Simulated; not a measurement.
**The substitutional impurity Nb_Al in AlN (P6_3mc) at charge −1**

Wanted: the geometry of Nb_Al at charge −1 in AlN (P6_3mc), and the states that it brings. We take a cell of 72 host atoms with 1 Al taken out and 1 Nb put in.

Calculated with an electronic-structure code; plane-wave PAW DFT, r2SCAN; relaxation and single points of a defect supercell at fixed charge in a uniform background.

## Step 1: The structure

The cell holds 72 atoms: 35 Al, 36 N and 1 Nb. Cell: a = 9.320 Å, b = 9.320 Å, c = 9.956 Å, α = 90.0°, β = 90.0°, γ = 120.0°. It derives from AlN (space group P6_3mc). Nearest the centre at fractional (0.444, 0.556, 0.500): Nb34 at 0.00 Å, N11 at 1.89 Å, N43 at 1.89 Å, N35 at 1.89 Å, N40 at 1.90 Å, Al9 at 3.07 Å, Al13 at 3.07 Å, Al41 at 3.07 Å. The cell carries charge −1.

Structure file:

```xyz
72
Lattice="9.3196 0.0000 0.0000 -4.6598 8.0710 0.0000 0.0000 0.0000 9.9565" Properties=species:S:1:pos:R:3 pbc="T T T"
Al    1.5533    0.8968    2.4852
Al    0.0000    1.7936    4.9743
N     1.5533    0.8968    4.3848
N     0.0000    1.7936    1.8957
Al    1.5533    0.8968    7.4634
Al    0.0000    1.7936    9.9525
N     1.5533    0.8968    9.3631
N     0.0000    1.7936    6.8739
Al    0.0000    3.5871    2.4852
Al   -1.5533    4.4839    4.9743
N     0.0000    3.5871    4.3848
N    -1.5533    4.4839    1.8957
Al    0.0000    3.5871    7.4634
Al   -1.5533    4.4839    9.9525
N     0.0000    3.5871    9.3631
N    -1.5533    4.4839    6.8739
Al   -1.5533    6.2774    2.4852
Al   -3.1065    7.1742    4.9743
N    -1.5533    6.2774    4.3848
N    -3.1065    7.1742    1.8957
Al   -1.5533    6.2774    7.4634
Al   -3.1065    7.1742    9.9525
N    -1.5533    6.2774    9.3631
N    -3.1065    7.1742    6.8739
Al    4.6598    0.8968    2.4852
Al    3.1065    1.7936    4.9743
N     4.6598    0.8968    4.3848
N     3.1065    1.7936    1.8957
Al    4.6598    0.8968    7.4634
Al    3.1065    1.7936    9.9525
N     4.6598    0.8968    9.3631
N     3.1065    1.7936    6.8739
Al    3.1065    3.5871    2.4852
Nb    1.5533    4.4839    4.9743
N     3.1065    3.5871    4.3848
N     1.5533    4.4839    1.8957
Al    3.1065    3.5871    7.4634
Al    1.5533    4.4839    9.9525
N     3.1065    3.5871    9.3631
N     1.5533    4.4839    6.8739
Al    1.5533    6.2774    2.4852
Al    0.0000    7.1742    4.9743
N     1.5533    6.2774    4.3848
N     0.0000    7.1742    1.8957
Al    1.5533    6.2774    7.4634
Al    0.0000    7.1742    9.9525
N     1.5533    6.2774    9.3631
N     0.0000    7.1742    6.8739
Al    7.7663    0.8968    2.4852
Al    6.2130    1.7936    4.9743
N     7.7663    0.8968    4.3848
N     6.2130    1.7936    1.8957
Al    7.7663    0.8968    7.4634
Al    6.2130    1.7936    9.9525
N     7.7663    0.8968    9.3631
N     6.2130    1.7936    6.8739
Al    6.2130    3.5871    2.4852
Al    4.6598    4.4839    4.9743
N     6.2130    3.5871    4.3848
N     4.6598    4.4839    1.8957
Al    6.2130    3.5871    7.4634
Al    4.6598    4.4839    9.9525
N     6.2130    3.5871    9.3631
N     4.6598    4.4839    6.8739
Al    4.6598    6.2774    2.4852
Al    3.1065    7.1742    4.9743
N     4.6598    6.2774    4.3848
N     3.1065    7.1742    1.8957
Al    4.6598    6.2774    7.4634
Al    3.1065    7.1742    9.9525
N     4.6598    6.2774    9.3631
N     3.1065    7.1742    6.8739
```

The host's dielectric constants go in as inputs: (4.49, 4.49, 4.72) for the electrons alone, (8.15, 8.15, 9.65) with the ions, computed on the host (DFPT, PBEsol, on the r2SCAN cell), and a cell off the functional's own equilibrium shifts the ionic part.

The cell's shortest repeat is 9.3 Å.

Spin is on, and the cell's moment is fixed at 1 μB.

## Step 2: Relaxing the atoms, r2SCAN

Each atom starts 0.05 Å or so off its site in a random direction: a symmetric start keeps its symmetry, and would miss off-centre moves and Jahn–Teller distortions. Forces are taken at one point at (¼, ¼, ¼). The cell holds 1 electron more than the neutral one, with a uniform background that keeps it neutral on the whole. The electron count is odd, so at least one spin is unpaired; this run locks the moment at 1 μB.

The input, qm1_M1.relax/input.yaml:

```yaml
crystal:
  lattice:
    - [9.31956554, 9.0e-08, 0.0]
    - [-4.65978284, 8.07098046, 0.0]
    - [0.0, 0.0, 9.95647772]
  atoms:
    - { symbol: Al, position: [0.22222222, 0.11111111, 0.24960167] }
    - { symbol: Al, position: [0.11111111, 0.22222222, 0.49960167] }
    - { symbol: "N", position: [0.22222222, 0.11111111, 0.44039833] }
    - { symbol: "N", position: [0.11111111, 0.22222222, 0.19039833] }
    - { symbol: Al, position: [0.22222222, 0.11111111, 0.74960167] }
    - { symbol: Al, position: [0.11111111, 0.22222222, 0.99960167] }
    - { symbol: "N", position: [0.22222222, 0.11111111, 0.94039833] }
    - { symbol: "N", position: [0.11111111, 0.22222222, 0.69039833] }
    - { symbol: Al, position: [0.22222222, 0.44444444, 0.24960167] }
    - { symbol: Al, position: [0.11111111, 0.55555556, 0.49960167] }
    - { symbol: "N", position: [0.22222222, 0.44444444, 0.44039833] }
    - { symbol: "N", position: [0.11111111, 0.55555556, 0.19039833] }
    - { symbol: Al, position: [0.22222222, 0.44444444, 0.74960167] }
    - { symbol: Al, position: [0.11111111, 0.55555556, 0.99960167] }
    - { symbol: "N", position: [0.22222222, 0.44444444, 0.94039833] }
    - { symbol: "N", position: [0.11111111, 0.55555556, 0.69039833] }
    - { symbol: Al, position: [0.22222222, 0.77777778, 0.24960167] }
    - { symbol: Al, position: [0.11111111, 0.88888889, 0.49960167] }
    - { symbol: "N", position: [0.22222222, 0.77777778, 0.44039833] }
    - { symbol: "N", position: [0.11111111, 0.88888889, 0.19039833] }
    - { symbol: Al, position: [0.22222222, 0.77777778, 0.74960167] }
    - { symbol: Al, position: [0.11111111, 0.88888889, 0.99960167] }
    - { symbol: "N", position: [0.22222222, 0.77777778, 0.94039833] }
    - { symbol: "N", position: [0.11111111, 0.88888889, 0.69039833] }
    - { symbol: Al, position: [0.55555556, 0.11111111, 0.24960167] }
    - { symbol: Al, position: [0.44444444, 0.22222222, 0.49960167] }
    - { symbol: "N", position: [0.55555556, 0.11111111, 0.44039833] }
    - { symbol: "N", position: [0.44444444, 0.22222222, 0.19039833] }
    - { symbol: Al, position: [0.55555556, 0.11111111, 0.74960167] }
    - { symbol: Al, position: [0.44444444, 0.22222222, 0.99960167] }
    - { symbol: "N", position: [0.55555556, 0.11111111, 0.94039833] }
    - { symbol: "N", position: [0.44444444, 0.22222222, 0.69039833] }
    - { symbol: Al, position: [0.55555556, 0.44444444, 0.24960167] }
    - { symbol: Nb, position: [0.44444444, 0.55555556, 0.49960167], spin: 1.0 }
    - { symbol: "N", position: [0.55555556, 0.44444444, 0.44039833] }
    - { symbol: "N", position: [0.44444444, 0.55555556, 0.19039833] }
    - { symbol: Al, position: [0.55555556, 0.44444444, 0.74960167] }
    - { symbol: Al, position: [0.44444444, 0.55555556, 0.99960167] }
    - { symbol: "N", position: [0.55555556, 0.44444444, 0.94039833] }
    - { symbol: "N", position: [0.44444444, 0.55555556, 0.69039833] }
    - { symbol: Al, position: [0.55555556, 0.77777778, 0.24960167] }
    - { symbol: Al, position: [0.44444444, 0.88888889, 0.49960167] }
    - { symbol: "N", position: [0.55555556, 0.77777778, 0.44039833] }
    - { symbol: "N", position: [0.44444444, 0.88888889, 0.19039833] }
    - { symbol: Al, position: [0.55555556, 0.77777778, 0.74960167] }
    - { symbol: Al, position: [0.44444444, 0.88888889, 0.99960167] }
    - { symbol: "N", position: [0.55555556, 0.77777778, 0.94039833] }
    - { symbol: "N", position: [0.44444444, 0.88888889, 0.69039833] }
    - { symbol: Al, position: [0.88888889, 0.11111111, 0.24960167] }
    - { symbol: Al, position: [0.77777778, 0.22222222, 0.49960167] }
    - { symbol: "N", position: [0.88888889, 0.11111111, 0.44039833] }
    - { symbol: "N", position: [0.77777778, 0.22222222, 0.19039833] }
    - { symbol: Al, position: [0.88888889, 0.11111111, 0.74960167] }
    - { symbol: Al, position: [0.77777778, 0.22222222, 0.99960167] }
    - { symbol: "N", position: [0.88888889, 0.11111111, 0.94039833] }
    - { symbol: "N", position: [0.77777778, 0.22222222, 0.69039833] }
    - { symbol: Al, position: [0.88888889, 0.44444444, 0.24960167] }
    - { symbol: Al, position: [0.77777778, 0.55555556, 0.49960167] }
    - { symbol: "N", position: [0.88888889, 0.44444444, 0.44039833] }
    - { symbol: "N", position: [0.77777778, 0.55555556, 0.19039833] }
    - { symbol: Al, position: [0.88888889, 0.44444444, 0.74960167] }
    - { symbol: Al, position: [0.77777778, 0.55555556, 0.99960167] }
    - { symbol: "N", position: [0.88888889, 0.44444444, 0.94039833] }
    - { symbol: "N", position: [0.77777778, 0.55555556, 0.69039833] }
    - { symbol: Al, position: [0.88888889, 0.77777778, 0.24960167] }
    - { symbol: Al, position: [0.77777778, 0.88888889, 0.49960167] }
    - { symbol: "N", position: [0.88888889, 0.77777778, 0.44039833] }
    - { symbol: "N", position: [0.77777778, 0.88888889, 0.19039833] }
    - { symbol: Al, position: [0.88888889, 0.77777778, 0.74960167] }
    - { symbol: Al, position: [0.77777778, 0.88888889, 0.99960167] }
    - { symbol: "N", position: [0.88888889, 0.77777778, 0.94039833] }
    - { symbol: "N", position: [0.77777778, 0.88888889, 0.69039833] }
  host:
    repeats: [3, 3, 2]
    atoms:
      - { symbol: Al, position: [0.66666667, 0.33333333, 0.49920333] }
      - { symbol: Al, position: [0.33333333, 0.66666667, 0.99920333] }
      - { symbol: "N", position: [0.66666667, 0.33333333, 0.88079667] }
      - { symbol: "N", position: [0.33333333, 0.66666667, 0.38079667] }
total_charge: -1
basis:
  ecutwfc: 500
  xc_grid: 2
hamiltonian:
  xc: r2scan
  pseudopotentials: { kind: paw, paw: { folder: soft_1 } }
kpoints:
  mp_grid: { grid: [1, 1, 1], shift: [0.25, 0.25, 0.25] }
magnetization:
  spin_polarized: true
  initial_magnetization: 1
  spin_locking: { lock_magnetization: hard }
scf:
  occupations: { method: fixed }
  max_iter: 60
output:
  forces: true
  charged_corrections:
    epsilon: [4.49, 4.49, 4.72]
    static_epsilon: [8.15, 8.15, 9.65]
    defect_position: [0.444444, 0.555556, 0.499602]
relax:
  f_tol: 0.02
  max_steps: 80
  random_displacement: { amplitude: 0.05, seed: 2956 }
checkpoint:
  write: "../qm1_M1.relax.run"
  compress: false
  write_wavefunctions: true
  write_every: 100000
```

Run with:

```console
> dft run input.yaml --threads 4 --pin off --max-ram 15073MiB --backend cpu --events-out ev --progress --plain --runs-dir out
```

Numbers of over 12 decimals in the logs are rounded to 6 here.

The program printed:

```text
[... repeated set-up lines and file paths are left out, and long positions are rounded to six places ...]
Warning: This run holds its total moment fixed (magnetization.spin_locking.lock_magnetization: hard) and mixes its density by anderson or broyden (scf.mixing.algorithm, typed or taken by auto). [...]
Engine: dft, x86_64-unknown-linux-gnu
Pseudopotentials: kind: paw
Pseudopotential: Al, paw, valence charge 3, recommended cutoff 500 eV (meta_gga), soft_1/Al.paw
Pseudopotential: N, paw, valence charge 5, recommended cutoff 500 eV (meta_gga), soft_1/N.paw
Pseudopotential: Nb, paw, valence charge 13, recommended cutoff 500 eV (meta_gga), soft_1/Nb.paw
Functional definition: r2SCAN
  parameter k0 = 0.174
  parameter k1 = 0.065
  parameter a1 = 4.9479
  exchange = r2scan_x(k0 = k0, k1 = k1, a1 = a1)
  correlation = r2scan_c
Crystal: 72 atoms, lattice volume = 748.907 Å³
Basis set: ecut = 500 eV, 18913 PW (Γ), exchange–correlation on 144×144×150 points (8 copies of the dense FFT grid, shifted against one another)
Bands: 222, of which v1, the nominal top of the filled ones, is band 150 counted from 1 (149 counted from 0)
Symmetry: 1 space group operations
k-points: 1
Non-local potential: Al, projectors of the file, l = 0: 2, l = 1: 2, l = 2: 1
Non-local potential: N, projectors of the file, l = 0: 2, l = 1: 2, l = 2: 1
Non-local potential: Nb, projectors of the file, l = 0: 3, l = 1: 2, l = 2: 2, l = 3: 1
PAW form: soft (Blöchl's): semilocal exchange-correlation on the pseudo side does not see the compensation charge
PAW frozen core: Al, regenerated for the run's functional (the file was generated under x = pbe(κ = 0.804, μ = 0.219515), c = pbe(β = 0.066725))
PAW frozen core: N, regenerated for the run's functional (the file was generated under x = pbe(κ = 0.804, μ = 0.219515), c = pbe(β = 0.066725))
PAW frozen core: Nb, regenerated for the run's functional (the file was generated under x = pbe(κ = 0.804, μ = 0.219515), c = pbe(β = 0.066725))
PAW one-centre angular grid: Al, 302 points (default); XC on 160 Gauss nodes
PAW one-centre angular grid: N, 302 points (default); XC on 160 Gauss nodes
PAW one-centre angular grid: Nb, 590 points (default); XC on 160 Gauss nodes
Initial density: superposition of atomic densities (chi_scale 0.1, normalization cell, long waves kept (reshape's long-wave potential 0.26 eV rms))
Starting moments: Σ|m| = 1 μB on 1 of 72 sites
Initial wavefunctions: pseudopotential atomic-orbital guess
Functional: x = r2scan, c = r2scan; τ floored in thin density (d = 2e-4 eV/Å³)
SCF iter   1: F=—  HF=-37464.600814 eV  |F-HF|=—  |Δ(HF+E_count)|=         —  Δρ=6.60e-2 (↑6.56e-2 ↓6.60e-2)  dr2=1.68e2  dr2_τ=4.85e0  dr2_m=1.95e-1  M=1.000 μB ∫|m|=1.092 μB  β_m=1.20  ethr=3.10e-3  ⟨swp⟩=5.0  Hψ=1508  notcnv=0  defer=138
preconditioner: auto → Resta (q_TF=auto, 2.341 Å⁻¹)  ε∞=3.4  [insulator: Δε(μ)=0.047 eV  Ē_g=14.998 eV  n_scr=162 (ndim 8)  ℏωp=23.1 eV  f_vac=0.000  ε∞_Penn≈3.4]
spin=Collinear: Resta preconditioning applied to the charge; magnetization (m = ρ↑ − ρ↓) channel mixes plain (no charge-response kernel on spin).
SCF iter   2: F=—  HF=-37432.690539 eV  |F-HF|=—  |Δ(HF+E_count)|=    3.19e1  Δρ=3.46e-2 (↑3.46e-2 ↓3.44e-2)  dr2=4.61e1  dr2_τ=3.58e-1  dr2_m=3.23e-2  M=1.000 μB ∫|m|=1.462 μB  β_m=1.20  ethr=3.10e-3  ⟨swp⟩=3.0  Hψ=770  notcnv=0  defer=141  κ⁻¹=1.0e0(r=1)
SCF iter   3: F=—  HF=-37428.652925 eV  |F-HF|=—  |Δ(HF+E_count)|=    4.04e0  Δρ=1.76e-2 (↑1.74e-2 ↓1.76e-2)  dr2=5.78e0  dr2_τ=6.46e-2  dr2_m=1.76e-2  M=1.000 μB ∫|m|=2.167 μB  β_m=1.20  ethr=3.10e-3  ⟨swp⟩=3.5  Hψ=944  notcnv=0  defer=131  κ⁻¹=6.6e-2(r=2)
SCF iter   4: F=—  HF=-37429.302717 eV  |F-HF|=—  |Δ(HF+E_count)|=   6.50e-1  Δρ=1.21e-2 (↑1.20e-2 ↓1.21e-2)  dr2=2.34e0  dr2_τ=3.30e-2  dr2_m=2.16e-3  M=1.000 μB ∫|m|=2.357 μB  β_m=1.20  ethr=1.93e-3  ⟨swp⟩=2.0  Hψ=323  notcnv=0  defer=139  κ⁻¹=8.0e-3(r=3)
SCF iter   5: F=—  HF=-37429.430288 eV  |F-HF|=—  |Δ(HF+E_count)|=   1.28e-1  Δρ=3.00e-3 (↑3.00e-3 ↓2.75e-3)  dr2=1.50e-1  dr2_τ=3.13e-3  dr2_m=3.72e-3  M=1.000 μB ∫|m|=2.409 μB  β_m=1.20  ethr=7.82e-4  ⟨swp⟩=2.0  Hψ=768  notcnv=0  defer=133  κ⁻¹=1.3e-3(r=4)
SCF iter   6: F=—  HF=-37429.489648 eV  |F-HF|=—  |Δ(HF+E_count)|=   5.94e-2  Δρ=1.25e-3 (↑9.97e-4 ↓1.25e-3)  dr2=4.08e-2  dr2_τ=4.12e-4  dr2_m=1.54e-3  M=1.000 μB ∫|m|=2.315 μB  β_m=1.20  ethr=5.00e-5  ⟨swp⟩=3.0  Hψ=616  notcnv=0  defer=141  κ⁻¹=2.8e-4(r=5)
SCF iter   7: F=—  HF=-37429.493831 eV  |F-HF|=—  |Δ(HF+E_count)|=   4.18e-3  Δρ=9.79e-4 (↑7.56e-4 ↓9.79e-4)  dr2=3.24e-2  dr2_τ=2.04e-4  dr2_m=4.39e-4  M=1.000 μB ∫|m|=2.307 μB  β_m=1.20  ethr=1.36e-5  ⟨swp⟩=2.5  Hψ=690  notcnv=0  defer=141  κ⁻¹=2.7e-5(r=6)
SCF iter   8: F=—  HF=-37429.490966 eV  |F-HF|=—  |Δ(HF+E_count)|=   2.87e-3  Δρ=4.63e-4 (↑4.63e-4 ↓3.86e-4)  dr2=4.52e-3  dr2_τ=6.65e-5  dr2_m=1.52e-4  M=1.000 μB ∫|m|=2.313 μB  β_m=1.20  ethr=1.08e-5  ⟨swp⟩=3.0  Hψ=623  notcnv=0  defer=141  κ⁻¹=9.8e-6(r=7)
SCF iter   9: F=—  HF=-37429.492396 eV  |F-HF|=—  |Δ(HF+E_count)|=   1.43e-3  Δρ=3.15e-4 (↑2.12e-4 ↓3.15e-4)  dr2=2.03e-3  dr2_τ=1.89e-5  dr2_m=1.62e-4  M=1.000 μB ∫|m|=2.309 μB  β_m=1.20  ethr=1.51e-6  ⟨swp⟩=2.5  Hψ=748  notcnv=0  defer=141  κ⁻¹=5.0e-6(r=8)
[...]
relax step  15: F+E_penalty+E_count = -37433.64849420 eV  Δ(F+E_penalty+E_count) = -1.718e-4 eV  max|allowed force component| = 8.860e-3 eV/Å  Δτ_max = 0.0044 Å  (7 SCF iters, accepted)
NSCF: frozen V_eff on 1 k-points
the band table was solved once a step of the walk had ended and its energy, with any forces and stress, was formed, with the checks that follow a solve (2367 applications of the Hamiltonian). They found nothing against the state; [...]
iter 1 solved again at ethr=2.92e-11 eV; its pass at ethr=3.10e-3 eV (dr2=8.72e-8 eV) is discarded
SCF iter   1: F=—  HF=-37433.648494 eV  |F-HF|=—  |Δ(HF+E_count)|=         —  Δρ=2.05e-6 (↑2.02e-6 ↓2.05e-6)  dr2=8.72e-8  dr2_τ=1.03e-9  dr2_m=1.42e-9  M=1.000 μB ∫|m|=2.136 μB  β_m=1.20  ethr=2.92e-11  ⟨swp⟩=1.0  Hψ=1238  notcnv=0
SCF iter   2: F=-37433.648494 eV  HF=-37433.648494 eV  |F-HF|=1.75e-8  |Δ(HF+E_count)|=   2.10e-8  Δρ=1.46e-6 (↑1.45e-6 ↓1.46e-6)  dr2=4.39e-8  dr2_τ=4.70e-10  dr2_m=3.06e-10  M=1.000 μB ∫|m|=2.136 μB  ethr=2.91e-11  ⟨swp⟩=3.0  Hψ=1050  notcnv=0
SCF 16 converged in 2 iterations: F = -37433.648494 eV  dr2 = 4.39e-8
NSCF: frozen V_eff on 1 k-points
the band table was solved once a step of the walk had ended and its energy, with any forces and stress, was formed, with the checks that follow a solve (1591 applications of the Hamiltonian). They found nothing against the state; [...]
SCF converged after 2 iterations
Stability not checked: this state was not tested for a lower state beside it, because the mixer in use, unlike msr1, does not test its closes by its own steps (another_mixer; see scf.mixing.algorithm and scf.lower_state_search)
Magnetization: 1.0000 μB (150.0000 up, 149.0000 down)
Absolute magnetization: 2.1630 μB (∫|ρ↑−ρ↓|, with the PAW one-centre terms)
Spin contamination: 0.7178 ħ² per cell (⟨S²⟩ above its minimum at these occupations)
Per-site moments (μB) at R_I (Å): [(0.000175529, 0.776913), (0.00217152, 0.750662), (-0.00076291, 0.778674), [... 69 left out ...]
Free energy (F): -37433.648494 eV
Harris-Foulkes:  -37433.648494 eV  (|F-HF|=1.75e-8)
Internal energy: -37433.648494 eV  (E = F + TS)
E sigma→0 (E₀):  -37433.648494 eV
Fermi energy:    11.206756 (↑ 10.775078, ↓ 11.206756) eV
--- Per-component energies (eV) ---
  E_band       = 298.290289
  E_kinetic    = 6057.785615
  E_local      = -8827.635085  (includes V_loc(G=0)·N_el)
  E_nonlocal   = 1662.638261
  E_hartree    = 3312.274957
  E_xc         = -3604.058487
  E_vxc        = -4452.348111  (∫ρ·V_xc dr)
  E_paw        = -24407.520349  (= ΣΔE_a)
  E_vpaw       = -1006.428059  (= ΣTr[D̂ρ^β])
  E_aug_tail   = 0.000370  (compensation charges beyond the density's cutoff)
  E_vtau       = 239.726483  (kinetic-family band-sum trace: ∫τ·v_τ [+ j·A + Jᵃ·Aᵃ] dr)
  E_ewald      = -11623.773229
  E_core_change = -3.360547  (= ΣΔE_core)
  E_smearing   = -0.000000  (= −TS)
  E_closure    = 0.000000  (closes the sum)
  E_deformation_potential = -17.536493  (in the stress; not in F)
  Σ components = -37433.648494   (vs F -37433.648494, Δ=0.00e0)
--- Forces (eV/Å), atoms counted from 1 ---
  atom   1  Al    -0.00023660     0.00107527     0.00077474
  atom   2  Al    -0.00080582     0.00058872     0.00069017
  [... 6 atoms left out ...]
  atom   9  Al     0.00234105     0.00114184     0.00226579
  [... 1 atom left out ...]
  atom  11  N     -0.00126890    -0.00016354     0.00084641
  [... 1 atom left out ...]
  atom  13  Al    -0.00155938    -0.00025880     0.00064371
  [... 20 atoms left out ...]
  atom  34  Nb    -0.00889369    -0.00016746    -0.00413244
  atom  35  N      0.00407799    -0.00258259     0.00171058
  [... 1 atom left out ...]
  atom  37  Al     0.00159761    -0.00129089     0.00221010
  [... 2 atoms left out ...]
  atom  40  N      0.00200138     0.00003116     0.00359756
  atom  41  Al     0.00022893    -0.00245287    -0.00258327
  [... 1 atom left out ...]
  atom  43  N      0.00165159     0.00136405     0.00355490
  [... 1 atom left out ...]
  atom  45  Al    -0.00017584     0.00135209     0.00248006
  [... 27 atoms left out ...]
  max |Σ_I F_I| component: 5.80e-2 eV/Å
--- Charged-cell corrections in eV (Makov–Payne, q = -1.000 e, ε = [8.150, 8.150, 9.650]) ---
  F (periodic)     = -37433.648494  (uncorrected; the corrections below are reported, never added to it)
  E_corr1          = +0.262777  (monopole, q²α_M/2ε̄L, of the cell on which ε is isotropic)
  F Makov-Payne    = -37433.385717  (F + E_corr1; no measured alignment; for a localised charge, not one spread in a band: unchecked)
  no potential alignment in this run, which stands beside a crystal: run the host's input off dft write-host-input, and read the two finished runs by dft place-levels (neither reads a slab, a wire or a sheet, whose cell leaves a vacuum)
--- Band table (eV) ---
  k-point 0 ↑: bands = ["-46.2479", "-22.1197", "-21.9477", "-21.5895", [... 214 left out ...] "18.0470", "18.1232", "18.1584", "18.2302"]
  k-point 0 ↓: bands = ["-45.5690", "-21.2805", "-21.2032", "-20.7332", [... 214 left out ...] "18.0585", "18.1131", "18.1652", "18.2462"]
--- Relaxed structure (15 steps of the walk, 11 accepted, 0 SCFs on fresh bases) ---
  F+E_penalty+E_count = -37433.64849420 eV   max|allowed force component| = 8.860e-3 eV/Å
  atoms:
    - { symbol: Al, position: [0.222033, 0.111032, 0.250017] }
    - { symbol: Al, position: [0.105937, 0.217179, 0.500829] }
    [... 6 atoms left out ...]
    - { symbol: Al, position: [0.213445, 0.439466, 0.244577] }
    [... 1 atom left out ...]
    - { symbol: N, position: [0.187195, 0.422989, 0.428982] }
    [... 1 atom left out ...]
    - { symbol: Al, position: [0.225619, 0.446488, 0.749022] }
    [... 20 atoms left out ...]
    - { symbol: Nb, position: [0.437549, 0.562029, 0.468906] }
    - { symbol: N, position: [0.568091, 0.431061, 0.438646] }
    [... 1 atom left out ...]
    - { symbol: Al, position: [0.555141, 0.444082, 0.750266] }
    [... 2 atoms left out ...]
    - { symbol: N, position: [0.445951, 0.553283, 0.698824] }
    - { symbol: Al, position: [0.559854, 0.785840, 0.244553] }
    [... 1 atom left out ...]
    - { symbol: N, position: [0.576480, 0.812266, 0.428934] }
    [... 1 atom left out ...]
    - { symbol: Al, position: [0.552768, 0.773655, 0.748982] }
    [... 27 atoms left out ...]
```

The job ended after 3.3 min (4 threads of Intel Xeon 6975P-C (Granite Rapids), shared host; peak memory 2.8 GiB; 12 min of CPU time).

(Part 1 of 2 ends here.)

[Logs are printed without paths, hosts, clocks, repeated set-up lines and the standing remarks that a program may print on its own settings, such as how far it seeks lower states.]

[Hosts, paths, dates, database ids (printed as entryN), source tags and the programs' standing remarks are cut or masked in the printed files.]

[A defect's name tells the site on which it was built; relaxed atoms can leave that site.]

[For some hosts the program warned that the k-mesh of the response run may be too coarse for force constants and the static dielectric constant; such warnings are not shown here.]
